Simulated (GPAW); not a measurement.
# Angle-resolved view of the (110) face of bcc Cs (4-atom slab), part 2 of 2

Wanted: the bands by layer, the work function or ionisation potential, and valence spectra of the (110) face of bcc Cs (4-atom slab). Spin–orbit coupling is left out of the bands unless a step names it.

GPAW 26.7.0; DFT, PBEsol, PAW datasets of GPAW, plane waves, scalar-relativistic.

So far, work function, upper face (eV): step 2 (relaxing the atoms) 2.10.

**3. Bands by layer**

The main run: bands along the zone's path, each state's share in the top and middle regions, the DOS and the planar potential.

The input, run.py:

```python
import json
import numpy as np
from ase import Atoms
from ase.parallel import paropen
from gpaw import GPAW, PW, FermiDirac, Mixer, MixerDif, setup_paths

setup_paths.insert(0, '.')
atoms = Atoms(['Cs', 'Cs', 'Cs', 'Cs'],
              cell=[[5.254176, 0.0, 0.0], [-7.005568, 4.953685, 0.0], [0.0, 0.0, 25.870051]],
              scaled_positions=[[0.0, 0.0, 0.748744], [0.0, 0.5, 0.582915], [0.0, 0.0, 0.417085], [0.0, 0.5, 0.251256]],
              pbc=(True, True, True))
params = dict(mode=PW(420),
              xc='PBEsol',
              kpts={'size': (12, 12, 1), 'gamma': True},
              occupations=FermiDirac(0.05),
              nbands=-22,
              maxiter=200,
              txt='gs.txt',
              mixer=Mixer(0.05, 8, 80))
atoms.calc = calc = GPAW(**params)
atoms.get_potential_energy()
ef = calc.get_fermi_level()
nk, ns = len(calc.get_ibz_k_points()), calc.get_number_of_spins()
out = dict(free=atoms.get_potential_energy(force_consistent=True), ef=ef, nel=calc.get_number_of_electrons(), cell=atoms.cell[:], frac=atoms.get_scaled_positions(wrap=False),
           eig=[[calc.get_eigenvalues(k, s) for k in range(nk)] for s in range(ns)], forces=atoms.get_forces(apply_constraint=False))
out['v'] = calc.get_electrostatic_potential().mean(axis=(0, 1))
out['site_potential'] = calc.get_atomic_electrostatic_potentials()
dos = calc.dos(shift_fermi_level=False)
e = ef + np.arange(-30, 12, 0.05)
out['e'], out['dos'] = e - ef, dos.raw_dos(e, width=0.15)
kpts = [[0.5, 0.0, 0.0], [0.458333, 0.0, 0.0], [0.416667, 0.0, 0.0], [0.375, 0.0, 0.0], ..., [0.025, 0.025, 0.0]]  # list cut here
bands = calc.fixed_density(kpts=kpts, symmetry='off', txt='bands.txt', convergence={'bands': -5})
out['band_e'] = [[bands.get_eigenvalues(k, s) for k in range(len(kpts))] for s in range(ns)]
bands.write('bands.gpw', mode='all')
with paropen('out.json', 'w') as f:
    json.dump(out, f, default=lambda a: a.tolist())
```

Command:

```sh
$ gpaw-setup -f PBEsol Cs > setup.log
$ OMP_NUM_THREADS=1 mpirun -n 4 gpaw python run.py > run.log
```

Numbers of over 12 decimals in the logs are rounded to 6 here.

What it wrote:

```text
__  _  _
 | _ |_)|_||  |
 |__||  | ||/\| - 26.7.0

units:  Angstrom and eV
cores:  4
OpenMP: True

Versions:

Paths:

Git-hashes:

OMP_NUM_THREADS: 1

Environment variables:
  GPAW_CPUPY:          False
  GPAW_DEBUG:          False
  GPAW_MPI_BACKEND:    cgpaw
  GPAW_MPI_OPTIONS:    None
  GPAW_NO_C_EXTENSION: False
  GPAW_NO_GPU_MPI:     False
  GPAW_TRACE:          False
  GPAW_USE_GPUS:       False

Input parameters:
  mode=PW(ecut=420.0),
  kpts=MonkhorstPack(size=(12, 12, 1), gamma=True),
  maxiter=200,
  mixer=Pulay(name='pulay', nmaxold=8, beta=0.05, weight=80, sigma=0.015, g_ss=None),
  nbands=-22,
  occupations=Occupations(name='fermi-dirac', width=0.05, fixmagmom=False),
  xc=XC(name='PBEsol')

Diagonalizing LCAO Hamiltonian
Converting LCAO to pw mode

               Cs

         Cs

               Cs

         Cs

Atoms  # Å, Bohr magnetons
|   | symbol |         x |        y |         z |    initial magnetic moments |
|---|--------|-----------|----------|-----------|-----------------------------|
| 0 |     Cs |  0.000000 | 0.000000 | 19.370045 | ( 0.0000,  0.0000,  0.0000) |
| 1 |     Cs | -3.502784 | 2.476843 | 15.080041 | ( 0.0000,  0.0000,  0.0000) |
| 2 |     Cs |  0.000000 | 0.000000 | 10.790010 | ( 0.0000,  0.0000,  0.0000) |
| 3 |     Cs | -3.502784 | 2.476843 |  6.500006 | ( 0.0000,  0.0000,  0.0000) |

Unit cell  # Å
| periodic |         x |        y |         z |   lengths |     angles |
|----------|-----------|----------|-----------|-----------|------------|
|      yes |  5.254176 | 0.000000 |  0.000000 |  5.254176 |  90.000000 |
|      yes | -7.005568 | 4.953685 |  0.000000 |  8.580034 |  90.000000 |
|      yes |  0.000000 | 0.000000 | 25.870051 | 25.870051 | 144.735608 |

Number of symmetries: 2
Symmetry operations  # r_c * U_cc + t_c -> r_c
|   | kind |            matrix            |
|---|------|------------------------------|
| 0 |  E   |  1, 0, 0,  0, 1, 0,  0, 0, 1 |
| 1 |  C2  | -1, 0, 0,  0,-1, 0,  0, 0, 1 |

BZ-sampling:
  Number of BZ points: 144
  Number of IBZ points: 74

  Monkhorst-Pack size: [12, 12, 1]
  Monkhorst-Pack shift: [0.041667, 0.041667, 0.0]

K-points  # in reciprocal-cell coordinates
|     |                                coordinates |     weight |
|-----|--------------------------------------------|------------|
|   0 | ( -0.00000000,  -0.00000000,   0.00000000) | 0.00694444 |
|   1 | ( -0.00000000,   0.08333333,   0.00000000) | 0.01388889 |
|   2 | ( -0.00000000,   0.16666667,   0.00000000) | 0.01388889 |
|   3 | ( -0.00000000,   0.25000000,   0.00000000) | 0.01388889 |
|   4 | ( -0.00000000,   0.33333333,   0.00000000) | 0.01388889 |
|   5 | ( -0.00000000,   0.41666667,   0.00000000) | 0.01388889 |
|   6 | ( -0.00000000,   0.50000000,   0.00000000) | 0.00694444 |
|   7 | (  0.08333333,  -0.41666667,   0.00000000) | 0.01388889 |
|   8 | (  0.08333333,  -0.33333333,   0.00000000) | 0.01388889 |
|   9 | (  0.08333333,  -0.25000000,   0.00000000) | 0.01388889 |
| ... |                                            |            |
|  73 | (  0.50000000,   0.50000000,   0.00000000) | 0.00694444 |

Plane wave coefficients: 13204
Cutoff: 420.0 eV

Spin-components: 1 (collinear spins)
Bands:           40
Projectors:      20
Spin-degeneracy: 2
Datatype:        complex128

  Storage: CPU
  Wave functions: 622_831_360 bytes (155_707_840 per core)
  Projectors: 280_274_112 bytes (70_068_528 per core)

Parallelization:
  kpt:    4
  domain: 1
  band:   1

Density:
  Valence electrons: 36.0
  Components: 1
  Grid points: [ 25  42 125]
  Charge: 0.0  # |e|

Potential:
  Grid points: [ 25  42 125]

species:
  Cs:
    name:    Caesium
    Z:       55.0
    valence: 9
    core:    46
    charge:  0.0  # [|e|]
    compensation charges:
      type: gauss
      rc: 0.33  # [Å]
      lmax: 2
    cutoffs:
      filter: 2.06  # [Å]
      core: 2.51  # [Å]
    projectors
    | kind |    occ | energy [eV] | rcut [Å] |
    |------|--------|-------------|----------|
    |   5s |  2.000 |     -26.762 |    1.164 |
    |   6s |  1.000 |      -2.083 |    1.164 |
    |   5p |  6.000 |     -13.550 |    1.058 |
    |    p |        |      13.661 |    1.058 |
    |    d |        |       0.000 |    1.058 |

    Using partial waves for Cs as LCAO basis

Reference energy: -846860.277810  # eV

eigensolver:
  PPCG
  Converge bands: occupied
  niter=2

density mixing:
  Pulay-Mixer
  Linear mixing parameters: 0.05
  Old densities: 8
  Fourier metric: weight=80, sigma=0.015

occupation numbers:
  Fermi-Dirac:
    width: 0.0500  # eV

poisson solver:
  ecut: 3360.0  # eV

xc functional:
  name: PBEsol with 2 nearest neighbor stencil

Initialization done in: 3.337 s

convergence criteria:
- Maximum [total energy] change in last 3 cyles: 0.0005 eV / valence electron
- Maximum integral of absolute [dens]ity change: 0.0001 electrons / valence electron
- Maximum integral of absolute [eigenst]ate change: 4e-08 eV^2 / valence electron
maximum number of iterations: 200

SCF iterations
|iter     |     time |      energy | eigst |  dens |
|---------|----------|-------------|-------|-------|
|iter:   1|       0s |   -4.763358 | +0.16 |       |
|iter:   2|      22s |   -4.730872 | -1.83 | -1.03 |
|iter:   3|      44s |   -3.648016 | -1.88 | -1.07 |
|iter:   4|      66s |   -3.466106 | -2.58 | -1.41 |
|iter:   5|      88s |   -3.417192 | -2.98 | -1.60 |
|iter:   6|     109s |   -3.415880 | -4.30 | -1.64 |
|iter:   7|     131s |   -3.405797c| -3.43 | -1.66 |
|iter:   8|     153s |   -3.406460c| -4.06 | -2.17 |
|iter:   9|     175s |   -3.405877c| -4.71 | -2.42 |
|iter:  10|     196s |   -3.405915c| -5.98 | -2.74 |
|iter:  11|     218s |   -3.406014c| -5.87 | -2.80 |
|iter:  12|     240s |   -3.406021c| -7.09 | -3.26 |
|iter:  13|     262s |   -3.406034c| -7.01 | -3.33 |
|iter:  14|     283s |   -3.406038c| -7.39 | -3.64 |
|iter:  15|     305s |   -3.406038c| -7.84c| -3.74 |
|iter:  16|     327s |   -3.406040c| -7.48c| -3.85 |
|iter:  17|     337s |   -3.406040c| -8.11c| -4.47c|

Converged in 17 steps
SCF loop duration: 356.959 s (20.998 s/step)
Energy contributions relative to reference atoms: (reference = -846860.277810)

Energy contributions:
  Kinetic:           1.881440
  Coulomb:          -1.046260
  Zero:             -0.163069
  External:          0.000000
  Xc:               -4.056377
  Entropy:          -0.043550
  Spinorbit:         0.000000
  ----------------------------
  Free energy:      -3.427815
  Extrapolated:     -3.406040

dipole moment: (-39.491812, -55.849883, -0.000088)  # |e|*Ang

Fermi level: 0.691
Eigenvalues  # (at kpt = [-0.000, -0.000, 0.000])
| band index |      eig [eV] | occ [0-2] |
|------------|---------------|-----------|
|          0 |       -23.321 |     2.000 |
|        ... |               |           |
|         12 |        -9.881 |     2.000 |
|         13 |        -9.864 |     2.000 |
|         14 |        -9.852 |     2.000 |
|         15 |        -9.851 |     2.000 |
|         16 |        -0.917 |     2.000 |
|         17 |        -0.615 |     2.000 |
|         18 |        -0.132 |     2.000 |
|         19 |         0.413 |     1.992 |
|         20 |         1.399 |     0.000 |
|         21 |         1.628 |     0.000 |
|         22 |         1.980 |     0.000 |
|         23 |         2.367 |     0.000 |
|         24 |         2.487 |     0.000 |
|         25 |         2.554 |     0.000 |
|         26 |         2.754 |     0.000 |
|         27 |         2.898 |     0.000 |
|        ... |               |           |
|         39 |         4.240 |     0.000 |

No gap
No difference between direct/indirect transitions

Forces  # eV/Ang
|       x |       y |        z |
|---------|---------|----------|
| 0.00000 | 0.00000 | -0.01767 |  # Cs   0
| 0.00000 | 0.00000 |  0.00354 |  # Cs   1
| 0.00000 | 0.00000 | -0.00362 |  # Cs   2
| 0.00000 | 0.00000 |  0.01782 |  # Cs   3

Force computation time: 0.886  # s
```

Elapsed: 11 min, on 4 MPI ranks of Arm Neoverse V1, shared host.

Numbers from this step:

```
free energy               : -3.428 eV
Fermi energy              : 0.6908 eV
work function, upper face : 2.102 eV
work function, lower face : 2.102 eV
DOS at the Fermi level    : 5.262 states/eV/cell
```

A(k,E), total over k along the path and E. Zero: Fermi level.

Ten even steps from '0' (0.0 eV⁻¹) to '9' (9.7 eV⁻¹), each cell a mean:
```
555665455432134576445544455321
532344565432223577643345665332
444555666654445643555556666554
467776323566766555577764334667
899643333345556545666433333355
443221000123443222354210000223
000221111123333222212211111133
000022111221001111000222112220
000002222210000000000022222100
000000121000000000000001211000
000000000000000000000000000000
000000000000000000000000000000
000000000000000000000000000000
000000000000000000000000000000
000000000000000000000000000000
000000000000000000000000000000
000000000000000000000000000000
000000000000000000000000000000
000000000000000000000000000000
000000000000000000000000000000
000000000000000000000000000000
000000000000000000000000000000
```
Columns: k along the path (Å⁻¹) from 0 to 3.9 (not evenly spaced); rows upwards: E (eV) from -7.7 to 2.97.

A(k,E), top over k along the path and E. Zero: Fermi level.

Ten even steps from '0' (0.00 eV⁻¹) to '9' (2.44 eV⁻¹), each cell a mean:
```
555665455432135687555544455321
753344444444345788743444444443
556755677654445543566556776544
689886323577776666688774234777
688643444346777545776434443357
433321000123443233354210000234
000222111123333333202221111233
000022222221000111000222222310
000002222200000000000013223100
000000111000000000000000110000
000000000000000000000000000000
000000000000000000000000000000
000000000000000000000000000000
000000000000000000000000000000
000000000000000000000000000000
000000000000000000000000000000
000000000000000000000000000000
000000000000000000000000000000
000000000000000000000000000000
000000000000000000000000000000
000000000000000000000000000000
000000000000000000000000000000
```
Columns: k along the path (Å⁻¹) from 0 to 3.9 (not evenly spaced); rows upwards: E (eV) from -7.7 to 2.97.

A(k,E), middle over k along the path and E. Zero: Fermi level.

Values in eV⁻¹, 12 rows by 16 columns, each cell a mean:
```
1.09 0.82 0.83 1.00 1.07 0.38 0.22 0.52 1.10 1.16 0.73 0.75 0.90 1.15 0.55 0.23
0.81 0.69 1.23 1.14 1.11 1.30 1.11 1.16 1.23 1.07 1.01 1.20 1.20 1.04 1.31 1.14
1.63 1.90 0.86 0.37 0.36 0.73 1.01 1.04 0.82 1.05 1.44 0.95 0.42 0.34 0.57 1.01
0.37 0.35 0.50 0.32 0.31 0.49 0.87 0.78 0.63 0.63 0.56 0.53 0.36 0.29 0.43 0.77
0.03 0.04 0.32 0.45 0.45 0.38 0.07 0.07 0.18 0.08 0.04 0.26 0.46 0.42 0.45 0.12
0.01 0.01 0.03 0.22 0.23 0.03 0.02 0.02 0.02 0.02 0.01 0.02 0.16 0.29 0.06 0.02
0.01 0.01 0.01 0.01 0.02 0.01 0.01 0.01 0.01 0.01 0.01 0.01 0.01 0.02 0.01 0.01
0.01 0.01 0.01 0.01 0.01 0.01 0.01 0.01 0.01 0.01 0.01 0.01 0.01 0.01 0.01 0.01
0.00 0.00 0.00 0.00 0.00 0.00 0.00 0.00 0.00 0.00 0.00 0.00 0.00 0.00 0.00 0.00
0.00 0.00 0.00 0.00 0.00 0.00 0.00 0.00 0.00 0.00 0.00 0.00 0.00 0.00 0.00 0.00
0.00 0.00 0.00 0.00 0.00 0.00 0.00 0.00 0.00 0.00 0.00 0.00 0.00 0.00 0.00 0.00
0.00 0.00 0.00 0.00 0.00 0.00 0.00 0.00 0.00 0.00 0.00 0.00 0.00 0.00 0.00 0.00
```
Columns: k along the path (Å⁻¹) from 0 to 3.9 (not evenly spaced); rows upwards: E (eV) from -7.7 to 2.97.

Peaks of A(k,E) at the labelled points: for each region the eleven nearest the zero at most, each over 6 % of that point's highest, and the highest may be left out; weight and spread sum the levels within three half widths or 0.3 eV, so near peaks share levels. Peaks of the spectral function, the first 40 of 106 rows:

```tsv
point	weight on	E (eV)	A (1/eV)	weight near the peak	rms spread of levels (eV)
(½,0)	total	0.14	4.142	2	0.138
(½,0)	total	0.42	5.494	5	0.212
(½,0)	total	0.68	13.53	6	0.13
(½,0)	total	1.4	7.283	2	0.005
(½,0)	total	1.74	4.828	2	0.146
(½,0)	total	2.04	8.229	4	0.166
(½,0)	total	2.52	7.511	3	0.135
(½,0)	total	2.82	7.322	3	0.137
(½,0)	top	0.14	0.819	0.552	0.127
(½,0)	top	0.42	1.711	1.184	0.19
(½,0)	top	0.68	3.015	1.388	0.138
(½,0)	top	1.4	3.298	0.974	0.005
(½,0)	top	1.74	1.072	0.476	0.137
(½,0)	top	2.04	2.501	1.077	0.142
(½,0)	top	2.5	2.248	1.104	0.196
(½,0)	top	2.82	1.773	0.711	0.14
(½,0)	middle	0.14	1.259	0.394	0.093
(½,0)	middle	0.68	3.477	1.552	0.103
(½,0)	middle	1.74	1.435	0.449	0.101
(½,0)	middle	2.06	1.329	0.505	0.081
(½,0)	middle	2.2	1.238	0.565	0.137
(½,0)	middle	2.54	1.751	0.729	0.129
(½,0)	middle	2.82	1.61	0.835	0.141
Γ	total	-1.6	3.605	2	0.151
Γ	total	-1.3	3.687	1	0
Γ	total	-0.82	3.535	1	0
Γ	total	-0.28	3.458	1	0
Γ	total	0.72	4.023	2	0.114
Γ	total	0.94	4.213	2	0.114
Γ	total	1.3	4.119	1	0
Γ	total	1.82	7.854	4	0.14
Γ	total	2.08	6.201	5	0.215
Γ	total	2.2	6.267	3	0.129
Γ	total	2.38	6.314	4	0.158
Γ	top	-1.6	0.679	0.528	0.14
Γ	top	-1.3	1.257	0.361	0
Γ	top	-0.82	1.121	0.323	0
Γ	top	-0.28	0.676	0.187	0
Γ	top	0.72	1.276	0.685	0.114
Γ	top	0.94	1.455	0.685	0.114
```

From the Fermi level. Planar mean, electrostatic potential against z:

z (Å), planar mean, electrostatic potential (eV) and a bar from the least value:
```
      0.0        2.1 ##############################
      0.5        2.1 ##############################
      1.0        2.1 ##############################
      1.5        2.1 ##############################
      2.0        2.1 ##############################
      2.5        2.1 ##############################
      3.0        2.0 ##############################
      3.5        2.0 ##############################
      4.0        1.8 #############################
      4.5        1.5 #############################
      5.0        0.9 ###########################
      5.5       -0.6 ########################
      6.0       -5.4 ##############
      6.5      -11.8 
      7.0       -5.3 ##############
      7.5       -0.2 #########################
      8.0        1.3 ############################
      8.5        1.8 #############################
      9.0        1.7 #############################
      9.5        0.9 ###########################
     10.0       -1.7 ######################
     10.5       -8.8 #######
     11.0      -10.0 ####
     11.5       -2.4 ####################
     12.0        0.6 ###########################
     12.5        1.6 #############################
     13.0        1.8 #############################
     13.5        1.5 #############################
     14.0        0.1 ##########################
     14.5       -4.0 #################
     15.0      -11.5 #
     15.5       -6.6 ###########
     16.0       -0.7 ########################
     16.5        1.2 ############################
     17.0        1.8 #############################
     17.5        1.8 #############################
     18.0        1.1 ############################
     18.5       -1.0 #######################
     19.0       -7.5 #########
     19.5      -11.1 #
     20.0       -3.6 ##################
     20.5        0.0 #########################
     21.0        1.1 ############################
     21.5        1.6 #############################
     22.0        1.9 #############################
     22.5        2.0 ##############################
     23.0        2.0 ##############################
     23.5        2.1 ##############################
     24.0        2.1 ##############################
     24.5        2.1 ##############################
     25.0        2.1 ##############################
     25.5        2.1 ##############################
```

The DOS has structure finer than the step of the table below, so its rows give means over 1 eV, whole bins alone (the curve runs from -24 to 2.5 eV). Peaks (eV: height): -10.7: 54.1, 1.0: 14.2.

The DOS by E, zero at the Fermi level; means over each step:

```tsv
E (eV)	DOS (states/eV/cell)
-23	0.0176
-22	0
-21	0
-20	0
-19	0
-18	0
-17	0
-16	0
-15	0
-14	0
-13	0
-12	0
-11	21.6
-10	2.38
-9	0
-8	0
-7	0
-6	0
-5	0
-4	0
-3	0
-2	0.0956
-1	1.91
0	4.67
1	11.2
2	10.6
```

Electrostatic potential energy averaged over the atom's compensation charge by atom:

```tsv
atom	electrostatic potential energy averaged over the atom's compensation charge (eV)
Cs1	-196
Cs2	-196
Cs3	-196
Cs4	-196
```

States with weight above 0.08 nearest the zero at (½,0) of the zone, within the window kept, -1.6 to 3.0 eV (levels that the program groups as degenerate share a row):

```tsv
E (eV)	weight, total	weight, top	weight, middle
0.13	1.00	0.17	0.34
0.41	1.00	0.38	0.05
0.66	1.00	0.17	0.37
0.66	1.00	0.34	0.18
0.67	1.00	0.12	0.35
0.72	1.00	0.27	0.06
0.84	1.00	0.10	0.54
1.40	1.00	0.48	0.00
1.41	1.00	0.49	0.00
1.75	1.00	0.15	0.39
```

States with weight above 0.08 nearest the zero at Γ of the zone, within the window kept, -1.6 to 3.0 eV (levels that the program groups as degenerate share a row):

```tsv
E (eV)	weight, total	weight, top	weight, middle
-1.61	1.00	0.17	0.35
-1.31	1.00	0.36	0.04
-0.82	1.00	0.32	0.28
-0.28	1.00	0.19	0.23
0.71	1.00	0.32	0.11
0.94	1.00	0.37	0.10
1.29	1.00	0.21	0.22
1.68	1.00	0.21	0.27
1.80	1.00	0.40	0.06
1.86	1.00	0.28	0.22
```

States with weight above 0.08 nearest the zero at (0,½) of the zone, within the window kept, -1.6 to 3.0 eV (levels that the program groups as degenerate share a row):

```tsv
E (eV)	weight, total	weight, top	weight, middle
0.02	2.00	0.22	0.89
0.13	2.00	0.74	0.06
0.90	2.00	0.68	0.46
1.06	2.00	0.65	0.41
1.32	2.00	0.54	0.24
1.59	2.00	0.21	0.81
2.05	2.00	0.84	0.02
```

States with weight above 0.08 nearest the zero at (½,½) of the zone, within the window kept, -1.6 to 3.0 eV (levels that the program groups as degenerate share a row):

```tsv
E (eV)	weight, total	weight, top	weight, middle
0.02	2.00	0.22	0.89
0.13	2.00	0.74	0.06
0.90	2.00	0.68	0.46
1.06	2.00	0.65	0.41
1.32	2.00	0.54	0.24
1.59	2.00	0.21	0.81
2.05	2.00	0.84	0.02
```

The largest force component on a free atom is 0.018 eV/Å, so the atoms are at rest for these settings too.

**4. Outcome**

| Property | Result |
| --- | --- |
| work function | 2.10 eV |

The Fermi level of the (110) face of bcc Cs (4-atom slab) lies 2.10 eV below the vacuum. Small or evenly spaced maxima in the DOS and spectra can be ripples of the k-mesh or the slab's few quantum-well levels. Spin–orbit coupling is left out, which matters for the heavy atoms here. The slab's own atoms span 12.9 Å, so bulk bands appear as a few quantum-well levels, and states of the two faces can mix.

[Logs are printed without paths, hosts, clocks, repeated set-up lines and the standing remarks that a program may print on its own settings, such as how far it seeks lower states.]

[Hosts, paths, dates, database ids (printed as entryN), source tags and the programs' standing remarks are cut or masked in the printed files.]

[Maps of the electrostatic potential energy from the unnamed code leave out the sawtooth potential of an applied field or a dipole correction, so their vacuum need not be flat; work functions include it.]
